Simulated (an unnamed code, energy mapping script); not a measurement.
# MnS2 monolayer: energy mapping under PBE+U (4 eV), part 2 of 2

Wanted: the magnetic order of MnS2 monolayer, its couplings and an estimate of its ordering temperature, by PBE+U (4 eV).

PBE with U = 4 eV on Mn d, ortho-atomic projectors; plane waves, U on orthogonalised atomic orbitals unless named otherwise, collinear spin, no spin–orbit coupling.

So far. Step 9 (Order 6: uncompensated ++−, cell C of 9 atoms): The run ends ferrimagnetic, 46.45 meV a magnetic atom above the parallel order of its cell (energies taken at zero occupation width, not the printed F). Step 10 (Run 7 (parallel; cell D, 12 atoms)): The run ends ferromagnetic. For each magnetic atom its energy differs from the parallel run of the first cell by -0.80 meV, an error that one common reference would have brought in.

### 11. Order 8: compensated ++−−, cell D of 12 atoms

This order reverses 2 of the 6 neighbours at 3.36 Å, 4 of the 6 neighbours at 5.82 Å and 4 of the 6 neighbours at 6.72 Å, counted for an average magnetic atom.

input.yaml

```yaml
crystal:
  lattice:
    - [3.362157862, 0.0, 0.0]
    - [-6.724315724, 11.64685648, 0.0]
    - [0.0, 0.0, 17.614128]
  atoms:
    - { symbol: Mn, position: [0.0, 0.0, 0.5], spin: 4.5 }
    - { symbol: Mn, position: [0.0, 0.25, 0.5], spin: 4.5 }
    - { symbol: Mn, position: [0.0, 0.5, 0.5], spin: -4.5 }
    - { symbol: Mn, position: [0.0, 0.75, 0.5], spin: -4.5 }
    - { symbol: S, position: [0.333333333, 0.166666667, 0.574205] }
    - { symbol: S, position: [0.333333333, 0.416666667, 0.574205] }
    - { symbol: S, position: [0.333333333, 0.666666667, 0.574205] }
    - { symbol: S, position: [0.333333333, 0.916666667, 0.574205] }
    - { symbol: S, position: [0.666666667, 0.083333333, 0.425795] }
    - { symbol: S, position: [0.666666667, 0.333333333, 0.425795] }
    - { symbol: S, position: [0.666666667, 0.583333333, 0.425795] }
    - { symbol: S, position: [0.666666667, 0.833333333, 0.425795] }
magnetization:
  spin_polarized: true
kpoints:
  mp_grid: { grid: [10, 5, 1] }
hamiltonian:
  xc: pbe
  hubbard:
    sites:
      - { species: Mn, l: d, u_eff: 4.0 }
      - { site: 0, l: d, u_eff: 4.0, starting_ns: [{ spin: up, occupation_matrix: mn1_major }, { spin: down, occupation_matrix: mn1_minor }] }
      - { site: 1, l: d, u_eff: 4.0, starting_ns: [{ spin: up, occupation_matrix: mn1_major }, { spin: down, occupation_matrix: mn1_minor }] }
      - { site: 2, l: d, u_eff: 4.0, starting_ns: [{ spin: up, occupation_matrix: mn1_minor }, { spin: down, occupation_matrix: mn1_major }] }
      - { site: 3, l: d, u_eff: 4.0, starting_ns: [{ spin: up, occupation_matrix: mn1_minor }, { spin: down, occupation_matrix: mn1_major }] }
    projectors: ortho-atomic
    occupation_matrices:
      mn1_major:
        matrix:
          - [0.991, 0.0, 0.0, 0.0, 0.0]
          - [0.0, 0.848, 0.0, 0.0, -0.099]
          - [0.0, 0.0, 0.848, -0.099, 0.0]
          - [0.0, 0.0, -0.099, 0.925, 0.0]
          - [0.0, -0.099, 0.0, 0.0, 0.925]
      mn1_minor:
        matrix:
          - [0.063, 0.0, 0.0, 0.0, 0.0]
          - [0.0, 0.262, 0.0, 0.0, 0.135]
          - [0.0, 0.0, 0.262, 0.135, 0.0]
          - [0.0, 0.0, 0.135, 0.168, 0.0]
          - [0.0, 0.135, 0.0, 0.0, 0.168]
scf:
  occupations: { method: fermi_dirac, width: 0.05 }
output:
  eigenvalues: true
```

Launch:

```
dft run input.yaml --threads 4 --pin off --max-ram 8192MiB --backend cpu --events-out ev --progress --plain --runs-dir out
```

Elapsed: 19 s, on 4 threads of Arm Neoverse V2, shared host; peak memory 2.5 GiB; 76 s of CPU time.

The run ends antiferromagnetic, 29.88 meV a magnetic atom above the parallel order of its cell.

### 12. Uncompensated +++− start in cell D (12 atoms)

This order reverses 2 of the 6 neighbours at 3.36 Å, 3 of the 6 neighbours at 5.82 Å and 2 of the 6 neighbours at 6.72 Å, counted for an average magnetic atom.

Edit input.yaml of step 11 so:

```diff
@@ -8,3 +8,3 @@
     - { symbol: Mn, position: [0.0, 0.25, 0.5], spin: 4.5 }
-    - { symbol: Mn, position: [0.0, 0.5, 0.5], spin: -4.5 }
+    - { symbol: Mn, position: [0.0, 0.5, 0.5], spin: 4.5 }
     - { symbol: Mn, position: [0.0, 0.75, 0.5], spin: -4.5 }
@@ -29,3 +29,3 @@
       - { site: 1, l: d, u_eff: 4.0, starting_ns: [{ spin: up, occupation_matrix: mn1_major }, { spin: down, occupation_matrix: mn1_minor }] }
-      - { site: 2, l: d, u_eff: 4.0, starting_ns: [{ spin: up, occupation_matrix: mn1_minor }, { spin: down, occupation_matrix: mn1_major }] }
+      - { site: 2, l: d, u_eff: 4.0, starting_ns: [{ spin: up, occupation_matrix: mn1_major }, { spin: down, occupation_matrix: mn1_minor }] }
       - { site: 3, l: d, u_eff: 4.0, starting_ns: [{ spin: up, occupation_matrix: mn1_minor }, { spin: down, occupation_matrix: mn1_major }] }
```

The job ended after 39 s (4 threads; peak memory 2.6 GiB; 2.5 min of CPU time).

The run ends ferrimagnetic, 35.38 meV a magnetic atom above the parallel order of its cell (energies taken at zero occupation width, not the printed F).

### 13. The fit

Each energy difference is a sum of couplings weighted by the pairs that the order reverses. A few near shells are fitted to the differences by least squares. Energies are those extrapolated to zero occupation width, not the free energies F.

The orders that converged (zero: parallel moments in the same cell):

```
                       order  atoms  energy (meV a magnetic atom)  moments (μB)  moments kept as typed  opposed neighbours at 3.36, 5.82, 6.72 Å
          parallel in cell A      6                          0.00          3.37                    yes                                   0, 0, 0
    compensated +− in cell A      6                         81.47          3.27                    yes                                   4, 4, 0
          parallel in cell B      9                          0.00          3.37                    yes                                   0, 0, 0
 uncompensated ++− in cell B      9                         61.07  3.23 to 3.30                    yes                                   4, 0, 4
          parallel in cell C      9                          0.00          3.37                    yes                                   0, 0, 0
 uncompensated ++− in cell C      9                         46.45  3.27 to 3.32                    yes                             2.67, 4, 2.67
          parallel in cell D     12                          0.00          3.37                    yes                                   0, 0, 0
  compensated ++−− in cell D     12                         29.88          3.32                    yes                                   2, 4, 4
uncompensated +++− in cell D     12                         35.38  3.26 to 3.37                    yes                                   2, 3, 2
```

Couplings from the energies, with E = −Σ J e·e over ordered pairs:

```
 pair  distance (Å)  neighbours  J (meV)
Mn–Mn          3.36           6     9.40
Mn–Mn          5.82           6    0.774
Mn–Mn          6.72           6    -1.76
```

Adding the shell at 8.90 Å gives 9.2, 0.72, -1.8 and 0.12 meV and a mean-field temperature of 388 K.

Limits of this fit: couplings between layers, chains or clusters are absent from the fit or under 2 % of the largest, so temperatures below mark short-range order.

In mean field these couplings order at 390 K.

### 14. Finite temperature

Mean field ignores fluctuations and overstates the ordering temperature, so the model is also sampled. The heat capacity peaks where order sets in.

Classical unit spins with these couplings on 30×30×1 copies of a cell that holds the lowest order (900 spins), heat-bath sweeps, cooled from random directions, 1004 sweeps to settle and 3014 measured at each temperature, averaged over 4 runs.

```
T (K)  heat capacity (k_B a spin)
 46.8                        1.03
 80.1                        1.11
  130                        1.22
  163                        1.42
  196                        1.56
  246                        1.24
  280                        1.03
  313                        0.80
  346                        0.65
  396                        0.48
  429                        0.42
```

The smoothed heat capacity has a broad peak at 191 K. An isotropic layer has no long-range order above 0 K, so no order parameter is shown.

### 15. What came out

* lowest order tried: parallel
* largest fitted value, Mn–Mn at 3.36 Å: 9.40 meV
* ordering temperature, mean field: 390 K
* heat-capacity peak, Monte Carlo: 191 K

Of the orders tried, MnS2 monolayer prefers parallel moments under PBE+U (4 eV). The largest fitted coupling is the Mn–Mn pair at 3.36 Å, ferromagnetic at 9.4 meV, across a ligand at about 92°. A ferromagnetic sign on a path near 90° is what the Goodenough–Kanamori rules expect, though these runs do not test the mechanism. With 5 differences for 3 couplings the fit misses by 0.46 meV at most, a small part of the spread. In the fitted orders moments change by up to 4.1 % against the parallel run of the same cell, so their size stays put. The fitted couplings above 2 % of the largest link the moments within layers only, where isotropic couplings give no order above 0 K. The peak at 191 K marks where short-range order sets in on this finite lattice; real ordering needs anisotropy.

[Logs and program files are shortened in this print: banners, set-up blocks, solver, clock and traceback lines can be left out without a mark of their own.]

[Logs are printed without paths, hosts, clocks, repeated set-up lines and the standing remarks that a program may print on its own settings, such as how far it seeks lower states.]

[Hosts, paths, dates, database ids (printed as entryN), source tags and the programs' standing remarks are cut or masked in the printed files.]

[Where a cell is said to come from a database of computed structures, the database is the Materials Project.]
